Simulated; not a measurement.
Related calculations, starting from InGa2N3 (Cmc2_1).

```
In Ga N
1.0
     5.00434   -2.88652    0.00000
     5.00434    2.88652    0.00000
     0.00000    0.00000    5.39030
In Ga N
2 4 6
Direct
  0.32527 0.67473 0.98970
  0.67473 0.32527 0.48970
  0.00709 0.33385 0.99257
  0.66615 0.99291 0.99257
  0.99291 0.66615 0.49257
  0.33385 0.00709 0.49257
  0.02683 0.33368 0.35888
  0.66632 0.97318 0.35888
  0.97318 0.66632 0.85888
  0.33368 0.02683 0.85888
  0.30745 0.69256 0.39539
  0.69256 0.30745 0.89539
```

The cell and positions are those that the Materials Project relaxed with its own functionals (PBE, PBE+U or r2SCAN), kept fixed.

Gaps on one mesh (3×3×2 mesh, 649 empty bands, screening to 150 eV, PAW set soft_1 files) as the start is changed. Program: an electronic-structure code.

| run | U (eV) | start gap (eV) | G0W0 gap (eV) |
| --- | --- | --- | --- |
| PBE | 0 | 0.892 | 1.530 |
| PBE+U(In-d,1) | 1 | 0.897 | 1.533 |
| PBE+U(In-d,8) | 8 | 0.925 | 1.558 |

Fit the last column against U by a straight line and predict the withheld run, PBE+U(In-d,6) (U = 6). How good is the prediction?

Least squares: the means are x = 3 and y = 1.541 eV; Σ(x − x̄)(y − ȳ) = 0.1355 and Σ(x − x̄)² = 38, so the slope is 0.003567.

G0W0: 1.530 +0.00357 x eV, with an r.m.s. residual of 0.000 eV. It predicts 1.551 eV; the run gave 1.551 eV, a miss of +0.000 eV, 0 % of the range of the series. The prediction is good.

The slopes are 0.004 (start) and 0.004 (G0W0) eV per unit.

Limits: not at the basis limit; no spin-orbit coupling; coarse k mesh.

Measured cost of this study's runs, whether or not they are used above (G0W0, InGa2N3, 12 atoms, k-mesh 3×3×2, cutoff 420 eV, 649 empty bands, screening cutoff 150 eV, contour deformation), all on 1 × NVIDIA H100 80GB HBM3 (shared by up to 6 runs) with 2 threads of AMD EPYC 7R13 (Zen 3), shared host:

| level | runs | wall time |
| --- | --- | --- |
| PBE | 1 | 37 s |
| PBE+U | 3 | 27 to 30 s each |

[Paths, hosts, dates, memory and timing lines, banners, echoed tables and standing remarks are left out of the program output.]

[Logs are printed without paths, hosts, clocks, repeated set-up lines and the standing remarks that a program may print on its own settings, such as how far it seeks lower states.]

[Runs of the session that timed out or met a known fault of the program may be left out.]

[Cells called generated may have been cut or substituted from an entry of the Crystallography Open Database or the Materials Project.]

[Hosts, paths, dates, database ids (printed as entryN), source tags and the programs' standing remarks are cut or masked in the printed files.]
